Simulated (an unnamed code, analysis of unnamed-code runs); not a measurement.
# MgO (Fm-3m): V_Mg, q = 0, part 2 of 2

Aim: the structure, spin and electronic states of V_Mg in MgO (Fm-3m) with charge 0. The model is a cell of 54 host atoms with 1 Mg taken out.

unnamed code; plane-wave PAW DFT, PBEsol; relaxation and single points of a defect supercell.

So far: Set-up; Relaxing the atoms, PBEsol.

**3. Single point on the relaxed structure**

Level of this step: plane-wave PAW DFT, PBEsol; single point of a neutral defect supercell on the structure relaxed with PBEsol; PAW set soft_1 (unnamed code).

Defect states can disperse in a cell of this size, so the energy is taken again at a 2×2×2 shifted mesh, on the relaxed structure. This run also reports how far each state near the gap is spread.

The sampling is now a 2×2×2 shifted mesh.

Input file q0.point/input.yaml:

```yaml
crystal:
  checkpoint: "../q0.relax_smeared.run"
  host: checkpoint
basis:
  ecutwfc: 420
  xc_grid: 2
hamiltonian:
  xc: pbesol
  pseudopotentials: { kind: paw, paw: { folder: soft_1 }, xc_functional: pbe }
kpoints:
  mp_grid: { grid: [2, 2, 2], shift: [0.5, 0.5, 0.5] }
scf:
  occupations: { method: fermi_dirac, width: 0.01 }
  max_iter: 80
output:
  forces: true
  eigenvalues: true
  charged_corrections:
    epsilon: 3.24
    static_epsilon: 10.37
    defect_position: [0.666667, 0.666667, 0.333333]
  eigenstates: { localisation: true }
  populations: true
  band_densities: [{ bands: [v1, v1] }, { bands: [c1, c1] }]
  write_density: true
  write_potential: true
  volumetric_format: npy
checkpoint:
  read: "../q0.relax_smeared.run"
  write: "../q0.point.run"
  compress: false
  write_wavefunctions: false
  write_every: 100000
```

Run with:

```
> dft run input.yaml --threads 4 --pin off --max-ram 7536MiB --backend cpu --events-out ev --progress --plain --runs-dir out
```

Numbers of over 12 decimals in the logs are rounded to 6 here.

The log of the run:

```text
[...]
crystal.checkpoint: the structure is that of <dir>, a `relax` run, at its step 5: its result, under pbesol at a charge of 0 e; 53 atoms read, 0 with a starting moment; crystal.structure_sha256 for this input is
[...]
Crystal: 53 atoms, lattice volume = 505.423 Å³
Basis set: ecut = 420 eV, 9841 PW (Γ), exchange–correlation on 120×120×120 points (8 copies of the dense FFT grid, shifted against one another)
Bands: 264, of which v1, the nominal top of the filled ones, is band 211 counted from 1 (210 counted from 0)
Symmetry: 1 space group operations
[...]
k-points: 4 of 8 (time reversal used)
[...]
Stability of the state it starts from, as read at its close in the unpolarized treatment: not read negative (Ritz values of 1 − χ₀K, real part plus size of imaginary part, from 1.4 to 3.7, by its mixing steps under no symmetry)
[...]
SCF iter   7: F=-64927.966571 eV  HF=-64927.966571 eV  |F-HF|=6.75e-8  |Δ(HF+E_count)|=   1.20e-8  Δρ=4.12e-6  dr2=9.08e-8  ethr=2.37e-11  ⟨swp⟩=10.5  Hψ=6966  notcnv=0
SCF 1 converged in 7 iterations: F = -64927.966571 eV  dr2 = 9.08e-8
[...]
SCF converged after 7 iterations
Free energy (F): -64927.966571 eV
[...]
Internal energy: -64927.955133 eV  (E = F + TS)
E sigma→0 (E₀):  -64927.960852 eV
Entropy (-TS):   -0.011439 eV (-0.216 meV/atom)
Fermi energy:    7.414614 eV
[...]
--- Forces (eV/Å), atoms counted from 1 ---
  atom   1  Mg     0.03316347     0.03539941     0.08789052
  atom   2  O     -0.01092633    -0.01277682     0.01877557
  [... 6 atoms left out ...]
  atom   9  Mg    -0.00537394     0.00793153    -0.00030453
  [... 5 atoms left out ...]
  atom  15  Mg    -0.01493583     0.04682241     0.04947442
  [... 12 atoms left out ...]
  atom  28  O      0.02382712     0.02503717     0.13445924
  [... 3 atoms left out ...]
  atom  32  O      0.02430870     0.13537000     0.02512773
  [... 1 atom left out ...]
  atom  34  O     -0.13548982    -0.02437843    -0.02439779
  [... 9 atoms left out ...]
  atom  44  O      0.13684974     0.02504248     0.02376280
  [... 1 atom left out ...]
  atom  46  O     -0.02534915    -0.13402899    -0.02504679
  atom  47  Mg    -0.00001509     0.00535460    -0.00451237
  [... 2 atoms left out ...]
  atom  50  O     -0.02490365    -0.02484771    -0.13348837
  [... 1 atom left out ...]
  atom  52  Mg     0.04934170     0.04724431    -0.01530721
  [... 1 atom left out ...]
  max |Σ_I F_I| component: 1.01e-4 eV/Å
--- Band table (eV) ---
[...]
[... further k-points left out ...]
--- Löwdin populations: 53 sites ---
  site symbol       q [e]
     0     Mg      8.4702
     1      O      7.3380
  [... 6 atoms left out ...]
     8     Mg      8.4627
  [... 5 atoms left out ...]
    14     Mg      8.4628
  [... 12 atoms left out ...]
    27      O      7.2913
  [... 3 atoms left out ...]
    31      O      7.2910
  [... 1 atom left out ...]
    33      O      7.2909
  [... 9 atoms left out ...]
    43      O      7.2917
  [... 1 atom left out ...]
    45      O      7.2911
    46     Mg      8.4627
  [... 2 atoms left out ...]
    49      O      7.2908
  [... 1 atom left out ...]
    51     Mg      8.4628
  [... 1 atom left out ...]
  spilling = 0.009011 (of n_electrons = 422.000000)
--- Band densities, each state counted as filled ---
  window                                       electrons  max residual (eV)  cut levels
  bands: [v1, v1]                               2.000000             1.4e-6           1
  bands: [c1, c1]                               2.000000             1.4e-6           1
```

It took 66 s on 4 threads of Arm Neoverse N1, shared host; peak memory 2.5 GiB; 4.3 min of CPU time.

Under PBEsol at a 2×2×2 shifted mesh the largest force component on this structure is 0.14 eV/Å, so it isn't at rest in these settings.

From eigenstates.tsv, first k-point; energies on the run's zero. The participation number counts the atoms that a state is spread over, of 53; bands count from 0.

```
spin  band  energy (eV)  occupation  participation  largest share on  share
both   204        7.001        2.00           20.6               O32   0.07
both   205        7.084        2.00           26.1               O22   0.07
both   206        7.084        2.00           26.1               O10   0.06
both   207        7.134        2.00           19.3               O32   0.08
both   208        7.340        2.00           10.3               O34   0.19
both   209        7.340        2.00           10.3               O28   0.16
both   210        7.482        0.00           24.5               O46   0.08
both   211        7.482        0.00           24.5               O34   0.07
both   212       12.705        0.00           52.5                O6   0.02
both   213       14.591        0.00           51.7                O8   0.02
both   214       15.250        0.00           48.0                O6   0.04
```

Valence electrons by atom (Löwdin), nearest atoms first, with the excess over far atoms of the same element, which can also hold differences between inequivalent host sites (the log counts sites from 0):

```
atom  distance from the centre (Å)  electrons  excess
 O46                          2.23      7.291  -0.052
 O34                          2.23      7.291  -0.052
 O28                          2.23      7.291  -0.052
 O50                          2.23      7.291  -0.052
 O44                          2.23      7.292  -0.051
 O32                          2.23      7.291  -0.052
Mg52                          2.92      8.463  -0.006
Mg47                          2.92      8.463  -0.007
```

Electrostatic potential energy in the ac plane at fractional y = 0.667, through the centre, with atoms of Mg within 0.45 Å of it. With pseudopotentials it is smooth inside the atoms' cores, unlike the true potential.

Ten even steps from '_' (-81 eV) to '@' (15 eV), each cell a mean:
```
__::##@@@@@@%%++..__++%%@@@@@@##::..--##@@@@@@##--
****##@@@@@@@@%%**==**%%@@@@@@@@##****%%@@@@@@@@%%
%%%%%%@@@@@@@@@@@@%%%%@@@@@@@@@@@@%%%%@@@@@@@@@@@@
@@@@@@@@@@@@@@@@@@@@@@@@@@@@@@@@@@@@@@@@@@@@@@@@@@
@@@@@@@@@@@@@@@@@@@@@@@@@@@@@@@@@@@@@@@@@@@@@@@@@@
%%@@@@@@@@@@%%##%%%%@@@@@@@@%%####%%@@@@@@@@%%####
--##@@@@@@%%**----**%%@@@@@@##==--++%%@@@@@@%%++::
__--##@@@@@@##::__..**@@@@@@##::__..++%%@@@@%%++__
__..**@@@@@@%%++..__==%%@@@@%%++..__--##@@@@@@##--
++++##%%@@@@@@%%**==++%%@@@@@@%%**==++##@@@@@@@@##
%%%%%%@@@@@@@@@@%%%%%%%%@@@@@@@@@@%%%%%%@@@@@@@@@@
@@@@@@@@@@@@@@@@@@@@@@@@@@@@@@@@@@@@@@@@@@@@@@@@@@
@@@@@@@@@@@@@@@@@@@@@@@@@@@@@@@@@@@@@@@@@@@@@@@@@@
%%@@@@@@@@@@%%####%%@@@@@@@@@@@@@@@@@@@@@@@@%%####
==##@@@@@@@@**--::++%%@@@@@@@@@@@@@@@@@@@@@@##==::
__==%%@@@@@@##::____**@@@@@@@@@@@@@@@@@@@@@@%%==__
__::##@@@@@@%%++..__==%%@@@@@@@@@@@@@@@@@@@@@@##::
++++##@@@@@@@@%%**==**%%@@@@@@@@@@@@@@@@@@@@@@@@##
%%%%%%@@@@@@@@@@@@%%%%%%@@@@@@@@@@@@@@@@@@@@@@@@@@
@@@@@@@@@@@@@@@@@@@@@@@@@@@@@@@@@@@@@@@@@@@@@@@@@@
@@@@@@@@@@@@@@@@@@@@@@@@@@@@@@%%@@@@@@@@@@@@@@%%@@
%%@@@@@@@@%%######%%@@@@@@@@%%****%%@@@@@@@@%%****
--##@@@@@@%%**::::**%%@@@@@@##--..==##@@@@@@##==..
__--%%@@@@@@**..__..##@@@@@@%%--____==%%@@@@%%==__
```
Columns run along a (8.9 Å; values clipped at the 3rd and 97th percentile), rows up along c (8.9 Å). Atoms in or near the plane, at fractional coordinates: Mg at (0.99, 0.01), Mg at (0.99, 0.33), Mg at (0.00, 0.67), Mg at (0.33, 0.00), Mg at (0.34, 0.33), Mg at (0.34, 0.66), Mg at (0.67, 0.01), Mg at (0.67, 0.66).

Valence density in the ac plane at fractional y = 0.667, through the centre, with atoms of Mg within 0.45 Å of it. It is the smooth field of the valence electrons, not physical close to the nuclei.

Values in e/Å³, 13 rows by 16 columns, each cell a mean:
```
 8  1  0  0  1  9  4  0  0  0  4  7  0  0  0  2
 0  0  0  0  0  0  0  0  0  0  0  0  0  0  0  0
 0  0  0  0  0  0  0  0  0  0  0  0  0  0  0  0
 5  0  0  0  2  7  1  0  0  1  7  2  0  0  0  7
16  2  0  0  2 18  7  0  0  1 14 11  0  0  0  6
 1  0  0  0  0  1  1  0  0  0  0  1  0  0  0  0
 0  0  0  0  0  0  0  0  0  0  0  0  0  0  0  0
 1  0  0  0  1  3  0  0  0  0  0  0  0  0  0  3
15  1  0  0  3 20  6  0  0  0  0  0  0  0  0 13
 4  1  0  0  0  2  3  0  0  0  0  0  0  0  0  1
 0  0  0  0  0  0  0  0  0  0  0  0  0  0  0  0
 0  0  0  0  1  0  0  0  0  0  1  0  0  0  0  1
12  0  0  0  5 16  2  0  0  2 17  7  0  0  1 13
```
Columns run along a (8.9 Å), rows up along c (8.9 Å). Atoms in or near the plane, at fractional coordinates: Mg at (0.99, 0.01), Mg at (0.99, 0.33), Mg at (0.00, 0.67), Mg at (0.33, 0.00), Mg at (0.34, 0.33), Mg at (0.34, 0.66), Mg at (0.67, 0.01), Mg at (0.67, 0.66).

From the caveats of place-levels on the PBEsol run of this state at a 2×2×2 shifted mesh, each cut to its opening words:

- charge 0: its alignment with the host at atomic sites is doubtful: the cell is too small to show whether the defect's potential has decayed: take a larger one

**4. Outcome**

- charge: 0
- total moment: none, the run has no spin polarisation
- energy over the lowest state of this charge, uncorrected: 0.04 eV
- energy gained in the first finished relaxation of this state as set up: 1.48 eV, from the randomly displaced start
- largest displacement from the ideal sites: 0.12 Å
- atoms nearest to the centre: O 2.23, O 2.23, O 2.23, O 2.23, O 2.23, O 2.23 Å
- states at the filling edge: filled in part

What this shows: At charge 0 the cell relaxes by 1.48 eV from its start (a figure that depends in part on that start) in its first finished relaxation; after the last one (PBEsol) atoms stand up to 0.12 Å from the ideal sites. place-levels (PBEsol) holds charge 0 at 2 μB (lowest) and 0 μB (0.04 eV over the lowest), and puts (0/−1) at 0.26 eV above the valence top, with a gap of 4.62 eV. Another run of this charge, with another spin or start, lies 0.04 eV lower under PBEsol at a 2×2×2 shifted mesh, a margin that sampling or further relaxation can turn. The energy fell by 1.478 eV from the randomly displaced start; against the sites as typed, O44 ends farthest off, by 0.12 Å, once the mean shift is taken out. Under PBEsol at a 2×2×2 shifted mesh, some levels at the filling edge are filled in part, under a smearing of 0.01 eV. Keep in mind: the images are only 8.9 Å apart; PBEsol makes the gap too small and tends to spread out bound carriers; force components of up to 0.14 eV/Å remain in a run at the final settings.

[Logs are printed without paths, hosts, clocks, repeated set-up lines and the standing remarks that a program may print on its own settings, such as how far it seeks lower states.]

[Hosts, paths, dates, database ids (printed as entryN), source tags and the programs' standing remarks are cut or masked in the printed files.]

[A defect's name tells the site on which it was built; relaxed atoms can leave that site.]

[For some hosts the program warned that the k-mesh of the response run may be too coarse for force constants and the static dielectric constant; such warnings are not shown here.]
